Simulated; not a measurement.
# From response functions to U, by hand: CeAl3Cu

What arithmetic lies between the response of the shell of CeAl3Cu and its U?

Program: an electronic-structure code. Level of theory: PBE, U by linear response; plane waves, U on orthogonalised atomic orbitals unless named otherwise, collinear spin, no spin–orbit coupling. Results are calculated unless marked as measured.

In doubt: too few empty bands were carried, so the values of those runs are not to be relied on; a part-filled 4f shell, where there is one, can sit in one of many states, so energies may not be the lowest and differences between runs may mislead.

### Step 1. The structure

It takes space group I4mm (No. 107, tetragonal). Conventional cell: a = 4.227 Å, b = 4.227 Å, c = 10.624 Å, α = 90.00°, β = 90.00°, γ = 90.00°. Nearest to Ce lie 12 Al at 3.14 to 3.40 Å and 4 Cu at 3.31 Å. Al has 1 Cu at 2.39 Å and 4 Al at 2.70 Å and 4 Ce at 3.14 Å nearest. Nearest to Al lie 2 Cu at 2.45 Å and 6 Al at 2.70 to 2.99 Å and 4 Ce at 3.39 to 3.40 Å. Nearest to Cu lie 5 Al at 2.39 to 2.45 Å and 4 Ce at 3.31 Å. Farther neighbours are not listed.

Coordinates:

```cif
data_structure
_symmetry_space_group_name_H-M 'P 1'
_symmetry_Int_Tables_number 1
_cell_length_a 6.0949
_cell_length_b 6.0949
_cell_length_c 6.0949
_cell_angle_alpha 139.424
_cell_angle_beta 139.424
_cell_angle_gamma 58.729
_cell_volume 94.89
loop_
_atom_site_label
_atom_site_type_symbol
_atom_site_fract_x
_atom_site_fract_y
_atom_site_fract_z
_atom_site_occupancy
Ce1 Ce 0.98403 0.98403 0.00000 1
Al2 Al 0.39269 0.39269 0.00000 1
Al3 Al 0.23473 0.73473 0.50000 1
Al4 Al 0.73473 0.23473 0.50000 1
Cu5 Cu 0.61810 0.61810 0.00000 1
```

The cell comes from a database of computed structures, and need not be the one that the compound takes in experiment.

Open 4f shells have many stationary orbital fillings and no spin–orbit coupling acts here, so energy differences of a few meV can stem from the filling and not from the order.

### Step 2. The response run

Input file input.yaml:

```yaml
crystal:
  lattice:
    - [-2.1133248, 2.1133248, 5.31179503]
    - [2.1133248, -2.1133248, 5.31179503]
    - [2.1133248, 2.1133248, -5.31179503]
  atoms:
    - { symbol: Ce, position: [0.98403421, 0.98403421, 0.0], spin: 1.1 }
    - { symbol: Al, position: [0.39268783, 0.39268783, 0.0] }
    - { symbol: Al, position: [0.23473363, 0.73473363, 0.5] }
    - { symbol: Al, position: [0.73473363, 0.23473363, 0.5] }
    - { symbol: Cu, position: [0.61810068, 0.61810068, 0.0] }
magnetization:
  spin_polarized: true
kpoints:
  mp_grid: { grid: [10, 10, 10] }
hamiltonian:
  xc: pbe
  hubbard:
    sites: [{ species: Ce, l: f, u_eff: linear-response }]
    projectors: ortho-atomic
    lr: { qmesh: [2, 2, 2] }
scf:
  occupations: { method: fermi_dirac, width: 0.1 }
output:
  eigenvalues: true
```

Run with:

```
$ dft run input.yaml --threads 4 --pin off --max-ram 8192MiB --backend cpu --events-out ev --progress --plain --runs-dir out
```

Numbers of over 12 decimals in the logs are rounded to 6 here.

The program printed:

```text
[...]
k-point 1 ↑: bands = [... 16 lower, 7.8936, 8.2398, 9.1217, 9.6643, 10.8735, 11.6572, 12.2800, 12.5401, ... 2 higher]
  k-point 2 ↑: bands = [... 16 lower, 7.6991, 7.8868, 9.2229, 9.5506, 9.5583, 12.7147, 12.7781, 13.1645, ... 2 higher]
  k-point 101 ↓: bands = [... 16 lower, 9.2063, 9.2063, 10.4882, 11.2957, 11.5801, 11.5801, 13.2462, 13.3013, ... 2 higher]
Occupation matrices written to <dir>
[key lines of the parts left out:]
SCF converged after 25 iterations
Magnetization: 1.0202 μB (20.5101 up, 19.4899 down)
Free energy (F): -14814.891354 eV
Fermi energy:    10.373713 eV
```

It took 18 min on 4 threads of Arm Neoverse N1, shared host; peak memory 3.4 GiB.

The cell holds one Ce shell, so at each wavevector the bare response χ₀ and the screened one χ are single numbers (electrons per eV of shift):

| q (fractions) | weight | χ₀ | χ |
| --- | --- | --- | --- |
| 0 0 0 | 0.125 | -1.085 | -0.1706 |
| 0 0 -0.5 | 0.25 | -4.69 | -0.1727 |
| 0 -0.5 0 | 0.5 | -4.726 | -0.1733 |
| -0.5 -0.5 -0.5 | 0.125 | -4.732 | -0.1737 |

### Step 3. U from the wavevectors

In the supercell that the mesh stands for, the matrices χ₀ and χ are diagonal in q. The on-site element of χ₀⁻¹ − χ⁻¹ is then the weighted mean of 1/χ₀(q) − 1/χ(q):

| q | 1/χ₀ | 1/χ | difference (eV) | × weight |
| --- | --- | --- | --- | --- |
| 0 0 0 | -0.922 | -5.862 | 4.940 | 0.618 |
| 0 0 -0.5 | -0.213 | -5.790 | 5.577 | 1.394 |
| 0 -0.5 0 | -0.212 | -5.770 | 5.559 | 2.779 |
| -0.5 -0.5 -0.5 | -0.211 | -5.757 | 5.546 | 0.693 |

The sum is U = 5.48 eV.

### Step 4. What came out

* U by hand: 5.48 eV
* the program's plain matrix element: 5.48 eV
* the U that it reports: 5.54 eV

The hand sum gives 5.48 eV against the program's plain element of 5.48 eV; it reports 5.54 eV, after a correction for the finite mesh. The point q = 0 alone, where all images are shifted together, would give 4.94 eV. Inverting the averaged responses instead, 1/⟨χ₀⟩ − 1/⟨χ⟩ = 5.55 eV, leaves out how a shift on one site moves its neighbours. U belongs to the state on which the response was measured and to the projectors (ortho-atomic); the state printed in the log is the closing SCF at the computed U. Open 4f shells have many stationary orbital fillings and no spin–orbit coupling acts here, so energy differences of a few meV can stem from the filling and not from the order.

[Logs and program files are shortened in this print: banners, set-up blocks, solver, clock and traceback lines can be left out without a mark of their own.]

[Logs are printed without paths, hosts, clocks, repeated set-up lines and the standing remarks that a program may print on its own settings, such as how far it seeks lower states.]

[Hosts, paths, dates, database ids (printed as entryN), source tags and the programs' standing remarks are cut or masked in the printed files.]

[Where a cell is said to come from a database of computed structures, the database is the Materials Project.]
